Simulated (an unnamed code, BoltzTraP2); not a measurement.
## Band extrema and thermoelectric coefficients of AlN

Aim: where do the bands of AlN have their extrema, how heavy are electrons and holes, and what Seebeck coefficient follows?

Calculated with the unnamed code; DFT PBEsol, scalar-relativistic, plane waves, PAW.

### Step 1. Starting point

It takes space group F-43m (No. 216, cubic). Conventional cell: a = 4.368 Å, b = 4.368 Å, c = 4.368 Å, α = 90.00°, β = 90.00°, γ = 90.00°. Al has 4 N at 1.89 Å nearest. Nearest to N lie 4 Al at 1.89 Å. Farther neighbours and most contacts between anions are not listed.

### Step 2. A first look on a coarse mesh

A coarse mesh with broad smearing shows cheaply whether there is a gap and how far the cell is from rest. The later settings follow from it.

The input, input.yaml:

```yaml
crystal:
  lattice:
    - [0.0, 2.183994, 2.183994]
    - [2.183994, 0.0, 2.183994]
    - [2.183994, 2.183994, 0.0]
  atoms:
    - { symbol: Al, position: [0.0, 0.0, 0.0] }
    - { symbol: "N", position: [0.25, 0.25, 0.25] }
kpoints:
  mp_grid: { grid: [8, 8, 8] }
hamiltonian:
  xc: pbesol
scf:
  occupations: { method: gaussian, width: 0.05 }
output:
  forces: true
  stress: true
  eigenvalues: true
```

The run is started by

```sh
> dft run input.yaml --threads 4 --pin off --max-ram 9216MiB --backend cpu --events-out ev --progress --plain --runs-dir out
```

Numbers of over 12 decimals in the logs are rounded to 6 here.

The program printed:

```text
Engine: dft, aarch64-unknown-linux-gnu
Pseudopotentials: kind: paw
Pseudopotential: Al, paw, valence charge 3, recommended cutoff 420 eV (normal), Al.paw
Pseudopotential: N, paw, valence charge 5, recommended cutoff 420 eV (normal), N.paw
Functional definition: PBEsol
  exchange = pbesol_x
  correlation = pbesol_c
Crystal: 2 atoms, lattice volume = 20.835 Å³
Basis set: ecut = 420 eV, 411 PW (Γ), exchange–correlation on 48×48×48 points (8 copies of the dense FFT grid, shifted against one another)
Bands: 8, of which v1, the nominal top of the filled ones, is band 4 counted from 1 (3 counted from 0)
Symmetry: 24 space group operations
Space group: F-43m (ITA 216), of the structure as read, at distance tolerance 2.8e-5 Å
k-points: 29 of 512 (time reversal used)
Non-local potential: Al, projectors of the file, l = 0: 2, l = 1: 2, l = 2: 1
Non-local potential: N, projectors of the file, l = 0: 2, l = 1: 2, l = 2: 1
PAW form: soft (Blöchl's): semilocal exchange-correlation on the pseudo side does not see the compensation charge
PAW frozen core: Al, regenerated for the run's functional, and the local potential with it (the file was generated under x = pbe(κ = 0.804, μ = 0.219515), c = pbe(β = 0.066725))
PAW frozen core: N, regenerated for the run's functional, and the local potential with it (the file was generated under x = pbe(κ = 0.804, μ = 0.219515), c = pbe(β = 0.066725))
PAW one-centre angular grid: Al, 110 points (default); XC on 64 Gauss nodes
PAW one-centre angular grid: N, 110 points (default); XC on 64 Gauss nodes
Initial density: superposition of atomic densities (neutral atoms: chi_scale 0, normalization atom), corrected by the library's trained network
Initial wavefunctions: pseudopotential atomic-orbital guess
Functional: x = pbesol(κ = 0.804, μ = 0.123457), c = pbesol(β = 0.046)
SCF iter   1: F=—  HF=-905.919225 eV  |F-HF|=—  |Δ(HF+E_count)|=         —  Δρ=9.90e-3  dr2=2.18e-2  ethr=1.77e-3  ⟨swp⟩=4.6  Hψ=1691  notcnv=0
preconditioner: auto → none  [insulator: Δε(μ)=3.050 eV  Ē_g=15.238 eV  σ=0.050 eV  W_gap=1.00  n_scr=0 (ndim 8)  ℏωp=23.0 eV  f_vac=0.000  D(μ)=0.00/eV (n_scr^D=0)  ε∞_Penn≈3.3]
SCF iter   2: F=—  HF=-905.913798 eV  |F-HF|=—  |Δ(HF+E_count)|=   5.43e-3  Δρ=4.19e-3  dr2=2.83e-3  ethr=2.73e-4  ⟨swp⟩=2.7  Hψ=639  notcnv=0
SCF iter   3: F=—  HF=-905.912921 eV  |F-HF|=—  |Δ(HF+E_count)|=   8.76e-4  Δρ=6.12e-4  dr2=4.20e-5  ethr=3.54e-5  ⟨swp⟩=2.6  Hψ=376  notcnv=0
SCF iter   4: F=—  HF=-905.912952 eV  |F-HF|=—  |Δ(HF+E_count)|=   3.09e-5  Δρ=5.93e-5  dr2=2.60e-7  ethr=5.25e-7  ⟨swp⟩=1.6  Hψ=272  notcnv=0
iter 5 did not close the SCF: its close was put off for the readings that it lacked (scf_convergence_deferred on its scf_iter line)
SCF iter   5: F=-905.912953 eV  HF=-905.912953 eV  |F-HF|=1.04e-9  |Δ(HF+E_count)|=   1.19e-7  Δρ=6.48e-6  dr2=4.57e-9  ethr=3.25e-9  ⟨swp⟩=2.3  Hψ=347  notcnv=0
SCF iter   6: F=-905.912953 eV  HF=-905.912953 eV  |F-HF|=1.23e-11  |Δ(HF+E_count)|=  2.52e-10  Δρ=5.53e-7  dr2=3.94e-11  ethr=5.71e-11  ⟨swp⟩=1.4  Hψ=702  notcnv=0
SCF 1 converged in 6 iterations: F = -905.912953 eV  dr2 = 3.94e-11
  greatest PAW one-centre occupation: 0.786 electrons in one spin orbital (limit 2), on the N atom at site 1 (counted from 0), in its partial waves of l = 0
SCF converged after 6 iterations
Free energy (F): -905.912953 eV
Harris-Foulkes:  -905.912953 eV  (|F-HF|=1.23e-11)
Internal energy: -905.912953 eV  (E = F + TS)
E sigma→0 (E₀):  -905.912953 eV
Fermi energy:    8.470420 eV
--- Per-component energies (eV) ---
  E_band       = 14.539412
  E_kinetic    = 158.832904
  E_local      = -221.669409  (includes V_loc(G=0)·N_el)
  E_nonlocal   = 55.746318
  E_hartree    = 76.215834
  E_xc         = -100.695382
  E_vxc        = -107.464052  (∫ρ·V_xc dr)
  E_paw        = -577.787054  (= ΣΔE_a)
  E_vpaw       = -23.338029  (= ΣTr[D̂ρ^β])
  E_aug_tail   = 0.000094  (compensation charges beyond the density's cutoff)
  E_ewald      = -296.603495
  E_core_change = 0.047238  (= ΣΔE_core)
  E_smearing   = -0.000000  (= −TS)
  E_closure    = 0.000000  (closes the sum)
  Σ components = -905.912953   (vs F -905.912953, Δ=0.00e0)
--- Forces (eV/Å), atoms counted from 1 ---
  atom   1  Al     0.00000000    -0.00000000    -0.00000000
  atom   2  N     -0.00000000     0.00000000    -0.00000000
  max |Σ_I F_I| component: 2.22e-16 eV/Å
--- Stress (GPa, compression-positive) ---
        1.340156      -0.000000      -0.000000
       -0.000000       1.340156       0.000000
       -0.000000       0.000000       1.340156
  P = ⅓ Tr σ = 1.3402 GPa (13.402 kbar)
--- Band table (eV; the first three rows and the last of 29) ---
  k-point 0: bands = ["-8.0768", "6.8726", "6.8726", "6.8726", "10.9894", "19.3407", "19.3407", "19.3407"]
  k-point 1: bands = ["-7.8473", "5.6804", "6.7938", "6.7938", "11.9374", "18.7660", "19.5116", "19.5116"]
  k-point 2: bands = ["-7.2164", "3.5858", "6.6159", "6.6159", "13.2487", "17.7475", "19.0907", "19.0907"]
  k-point 28: bands = ["-5.2933", "3.0722", "3.3902", "4.1414", "12.8170", "18.1366", "18.7435", "18.9928"]
```

The job ended after 0.37 s (4 threads of Arm Neoverse V1, shared host; peak memory 0.25 GiB).

Numbers from this step:

```yaml
free_energy: -905.9130 eV
pressure: 1.340 GPa
energy_per_atom: -452.9565 eV
volume_per_atom: 10.42 Å³
vbm_k: 0, 0, 0
cbm_k: 0, -0.5, -0.5
gap_on_the_ground_state_mesh: 3.196 eV
direct_gap_on_the_ground_state_mesh: 4.117 eV
```

The cell starts compressed (1.3 GPa), and the mesh shows a gap of 3.20 eV.

### Step 3. Run at the given cell

The cell keeps its given size, so that the results do not carry the functional's error in volume. Symmetry or small forces leave the ions in place.

input.yaml, the sections that differ from step 2:

```yaml
kpoints:
  mp_grid: { grid: [10, 10, 10] }
scf:
  occupations: { method: gaussian, width: 0.02 }
output:
  forces: true
  stress: true
  eigenvalues: true
  populations: true
# crystal, hamiltonian: as in step 2
```

The program printed:

```text
[...]
Crystal: 2 atoms, lattice volume = 20.835 Å³
Basis set: ecut = 420 eV, 411 PW (Γ), exchange–correlation on 48×48×48 points (8 copies of the dense FFT grid, shifted against one another)
Bands: 8, of which v1, the nominal top of the filled ones, is band 4 counted from 1 (3 counted from 0)
Symmetry: 24 space group operations
[...]
k-points: 47 of 1000 (time reversal used)
[...]
SCF iter   1: F=—  HF=-905.919481 eV  |F-HF|=—  |Δ(HF+E_count)|=         —  Δρ=9.91e-3  dr2=2.19e-2  ethr=1.77e-3  ⟨swp⟩=4.9  Hψ=2779  notcnv=0
[...]
SCF iter   6: F=-905.913159 eV  HF=-905.913159 eV  |F-HF|=1.21e-11  |Δ(HF+E_count)|=  8.83e-10  Δρ=4.90e-7  dr2=2.09e-11  ethr=3.90e-11  ⟨swp⟩=1.1  Hψ=1143  notcnv=0
SCF 1 converged in 6 iterations: F = -905.913159 eV  dr2 = 2.09e-11
[...]
SCF converged after 6 iterations
Free energy (F): -905.913159 eV
[...]
Internal energy: -905.913159 eV  (E = F + TS)
E sigma→0 (E₀):  -905.913159 eV
Fermi energy:    8.470314 eV
[...]
--- Stress (GPa, compression-positive) ---
        1.349251      -0.000000       0.000000
       -0.000000       1.349251       0.000000
       -0.000000       0.000000       1.349251
  P = ⅓ Tr σ = 1.3493 GPa (13.493 kbar)
--- Band table (eV; the first three rows and the last of 47) ---
[...]
--- Löwdin populations: 2 sites ---
  site symbol       q [e]
     0     Al      1.9471
     1      N      5.9914
  spilling = 0.007692 (of n_electrons = 8.000000)
```

The job ended after 0.55 s (4 threads; peak memory 0.27 GiB; 1.6 s of CPU time).

Numbers from this step:

* free energy: -905.9132 eV
* pressure: 1.349 GPa
* energy per atom: -452.9566 eV

At this level the gap is 3.20 eV on the k-mesh of the self-consistent run, which can miss the band edges.

### Step 4. Bands over the whole zone

A mesh of 24×24×24 points at fixed density shows where the extrema lie and feeds the interpolation.

input.yaml, the sections that differ from step 3:

```yaml
kpoints:
  mp_grid: { grid: [10, 10, 10] }
  band_path:
    path:
      - [[0.0, 0.0, 0.0], [-0.5, -0.5, 0.0], [-0.375, -0.375, 0.25]]
      - [[-0.375, 0.0, 0.375], [0.0, 0.0, 0.0], [0.0, 0.0, 0.5], [-0.5, -0.25, 0.25], [-0.5, -0.5, 0.0]]
    npoints: 8
scf:
  occupations: { method: gaussian, width: 0.01 }
  n_extra_bands: 8
output:
  eigenvalues: true
  boltztrap: { nscf_kmesh: [24, 24, 24] }
checkpoint:
  read: start.run
  write: ck
  compress: false
  write_wavefunctions: false
  write_every: 100000
# crystal, hamiltonian: as in step 3
```

The program printed:

```text
Warning: checkpoint.read: basis.xc_grid differs: saved 2, current 1 (points along each axis for each point of the dense box; where the key is left out runs that use forces, runs that use the stress, dielectric runs by a finite field, finite-displacement phonons, runs of phonons.displacement_patterns under a GGA or a meta-GGA, phonons by method: dfpt, dielectric runs by the response, runs on support functions, runs on [...]
[...]
Crystal: 2 atoms, lattice volume = 20.835 Å³
Basis set: ecut = 420 eV, 411 PW (Γ)
Bands: 12, of which v1, the nominal top of the filled ones, is band 4 counted from 1 (3 counted from 0)
Symmetry: 24 space group operations
[...]
k-points: 47 of 1000 (time reversal used)
[...]
iter 1 solved again at ethr=4.59e-8 eV; its pass at ethr=3.10e-3 eV (dr2=3.67e-6 eV) is discarded
SCF iter   1: F=—  HF=-905.913122 eV  |F-HF|=—  |Δ(HF+E_count)|=         —  Δρ=1.13e-6  dr2=6.36e-11  ethr=4.59e-8  ⟨swp⟩=3.4  Hψ=5052  notcnv=0
eigensolver tolerance schedule: the retry pair's looser diagonalisation over-reported the residual by 57670.48 of it (diagonalisation noise at 5.82 of the residual, at the tolerance the schedule requests for it); recorded, not acted on — ethr = c·dr2/N_el stays at c = 1.0e-1
[...]
SCF iter   6: F=-905.913122 eV  HF=-905.913122 eV  |F-HF|=2.27e-13  |Δ(HF+E_count)|=  2.27e-13  Δρ=2.42e-10  dr2=5.26e-18  ethr=1.00e-12  ⟨swp⟩=1.0  Hψ=1316  notcnv=0
SCF 1 converged in 6 iterations: F = -905.913122 eV  dr2 = 5.26e-18
[...]
NSCF: frozen V_eff on 50 k-points
[...]
SCF converged after 6 iterations
Free energy (F): -905.913122 eV
[...]
Internal energy: -905.913122 eV  (E = F + TS)
E sigma→0 (E₀):  -905.913122 eV
Fermi energy:    8.470321 eV
[...]
--- Band table (eV; the first three rows and the last of 47) ---
  k-point 0: bands = [-8.0770, 6.8724, 6.8724, 6.8724, 10.9893, 19.3407, 19.3407, 19.3407, ... 4 higher]
  k-point 1: bands = [-7.9291, 6.0519, 6.8206, 6.8206, 11.6555, 18.9509, 19.4739, 19.4739, ... 4 higher]
  k-point 2: bands = [-7.5078, 4.4357, 6.6913, 6.6913, 12.7783, 18.1482, 19.3945, 19.3945, ... 4 higher]
  k-point 46: bands = [-5.2990, 2.7661, 3.7441, 4.2147, 12.4912, 17.6024, 19.1440, 19.4261, ... 4 higher]
```

The job ended after 2.3 s (4 threads; peak memory 0.29 GiB).

This step gave:

* free energy: -905.9131 eV

The electronic bands at the labelled points (eV, zero at the Fermi level of the run; v1 is the highest filled band, c1 the lowest empty one):

```
    point     v3     v2     v1    c1
        Γ  -1.60  -1.60  -1.60  2.52
  halfway  -4.50  -2.58  -2.58  4.28
        X  -6.54  -3.39  -3.39  1.60
  halfway  -6.37  -4.09  -3.28  2.24
        U  -5.89  -5.28  -2.98  3.45
jump to K  -5.89  -5.28  -2.98  3.45
  halfway  -5.17  -3.12  -1.80  5.67
        Γ  -1.60  -1.60  -1.60  2.52
  halfway  -4.88  -1.85  -1.85  4.78
        L  -7.50  -2.08  -2.08  5.68
  halfway  -6.79  -3.84  -2.73  5.39
        W  -5.40  -5.08  -4.33  4.35
  halfway  -6.20  -4.02  -3.91  2.86
        X  -6.54  -3.39  -3.39  1.60
```

The electronic bands as a text plot (rows in eV):

```
    5.9 |                     +++                +++++
    5.4 |                   ++               ++++     +
    4.8 |                        ++         +          ++
    4.2 |    +++           +               +             +++
    3.6 |  ++   ++        +        ++    ++                 +
    3.1 | +              +           +  +                    +
    2.5 |+        +    ++             ++                      +
    1.9 |          ++ +                                        ++
    1.4 |            +
    0.8 |
    0.2 |
   -0.4 |
   -0.9 |
   -1.5 |**                      ***********
   -2.1 | ****              *****  ***  *   *********
   -2.6 |  ** ****         *     **      **         ***
   -3.2 |         *********     *  **                * *        *
   -3.8 |    *        *       **           *          * **   ***
   -4.4 |     **       **   **   **                    *  ***
   -4.9 |                *      *           *           ****
   -5.5 |       **        **                             ***
   -6.1 |         *     ********             **         *   ***
   -6.6 |          *****                       *      **       **
   -7.2 |                                       ******
         Γ           X  U|K            Γ         L        W     X
```

The path shows an indirect gap of 3.20 eV (valence top at Γ, conduction bottom at X). The least direct gap is 4.12 eV.

### Step 5. Effective masses

Central differences along 13 directions give the curvature at each extremum. Two step lengths are used, which the caption names.

input.yaml, the sections that differ from step 4:

```yaml
kpoints:
  mp_grid: { grid: [10, 10, 10] }
output:
  eigenvalues: true
  eigenstates:
    kpoints:
      - [0.0, -0.5, -0.5]
      - [0.0, -0.497219252, -0.497219252]
      - [0.002780748, -0.5, -0.497219252]
      - [0.002780748, -0.497219252, -0.5]
      - [0.001966285, -0.498033715, -0.496067429]
      - [-0.001966285, -0.498033715, -0.5]
      - [0.001966285, -0.496067429, -0.498033715]
      - [-0.001966285, -0.5, -0.498033715]
      [... 151 more points cut here ...]
# crystal, hamiltonian, scf, checkpoint: as in step 4
```

The program printed:

```text
[...]
Crystal: 2 atoms, lattice volume = 20.835 Å³
Basis set: ecut = 420 eV, 411 PW (Γ)
Bands: 12, of which v1, the nominal top of the filled ones, is band 4 counted from 1 (3 counted from 0)
Symmetry: 24 space group operations
[...]
k-points: 47 of 1000 (time reversal used)
[...]
SCF iter   6: F=-905.913122 eV  HF=-905.913122 eV  |F-HF|=2.27e-13  |Δ(HF+E_count)|=  2.27e-13  Δρ=2.42e-10  dr2=5.26e-18  ethr=1.00e-12  ⟨swp⟩=1.0  Hψ=1316  notcnv=0
SCF 1 converged in 6 iterations: F = -905.913122 eV  dr2 = 5.26e-18
[...]
SCF converged after 6 iterations
Free energy (F): -905.913122 eV
[...]
Internal energy: -905.913122 eV  (E = F + TS)
E sigma→0 (E₀):  -905.913122 eV
Fermi energy:    8.470321 eV
[...]
--- Band table (eV; the first three rows and the last of 47) ---
  k-point 0: bands = [-8.0770, 6.8724, 6.8724, 6.8724, 10.9893, 19.3407, 19.3407, 19.3407, ... 4 higher]
  k-point 1: bands = [-7.9291, 6.0519, 6.8206, 6.8206, 11.6555, 18.9509, 19.4739, 19.4739, ... 4 higher]
  k-point 2: bands = [-7.5078, 4.4357, 6.6913, 6.6913, 12.7783, 18.1482, 19.3945, 19.3945, ... 4 higher]
  k-point 46: bands = [-5.2990, 2.7661, 3.7441, 4.2147, 12.4912, 17.6024, 19.1440, 19.4261, ... 4 higher]
```

Run time: 1.2 s. Hardware: 4 threads; peak memory 0.26 GiB.

Numbers from this step:

```
gap                             : 3.196 eV
least direct gap at the extrema : 4.117 eV
```

Principal masses from central differences at 0.008 and 0.03 1/Å; none where several bands meet, where no mass tensor could be fitted or where the gap at the point is too small for a parabola. Band extrema:

```
      band  point  k1    k2    k3  valleys in the zone  degeneracy  E - E_VBM (eV)  direct gap there (eV)  m1 (m_e)  m2 (m_e)  m3 (m_e)  DOS mass of one valley (m_e)  conductivity mass (m_e)  non-parabolicity (1/eV)
conduction      X   0  -0.5  -0.5                    3           1           3.196                  4.984     0.318     0.318     0.521                         0.375                    0.366                        -
conduction      Γ   0     0     0                    1           1           4.117                  4.117     0.286     0.286     0.286                         0.286                    0.286                        -
   valence      Γ   0     0     0                    1           3               0                  4.117         -         -         -                             -                        -                        -
```

Cartesian directions of the cell. Directional masses, by row:

```
      band  point  branch from the edge  offset from the edge (eV)  m along 100 (m_e)  m along 010 (m_e)  m along 001 (m_e)  m along 110 (m_e)  m along 101 (m_e)  m along 011 (m_e)  m along 111 (m_e)
conduction      X                     1                          0              0.521              0.318              0.318              0.395              0.395              0.318              0.366
conduction      Γ                     1                          0              0.286              0.286              0.286              0.286              0.286              0.286              0.286
   valence      Γ                     1                          0               1.43               1.43               1.43                  -                  -                  -               4.35
   valence      Γ                     2                          0               1.43               1.43               1.43               1.43               1.43               1.43               4.35
   valence      Γ                     3                          0              0.312              0.312              0.312              0.256              0.256              0.256              0.242
```

The band alignment (eV, zero at the valence-band maximum):

```
              energy (eV)
conduction X         3.20
conduction Γ         4.12
   valence Γ         0.00
   valence Γ         0.00
   valence Γ         0.00
```

The refined gap is 3.196 eV, within a few meV of the value on the ground-state mesh. The valence top is threefold here, which spin–orbit coupling would split.

(Part 1 of 3 ends here.)

[Launcher and loader lines and one remark on files are left out of these logs.]

[Logs are printed without paths, hosts, clocks, repeated set-up lines and the standing remarks that a program may print on its own settings, such as how far it seeks lower states.]

[Hosts, paths, dates, database ids (printed as entryN), source tags and the programs' standing remarks are cut or masked in the printed files.]
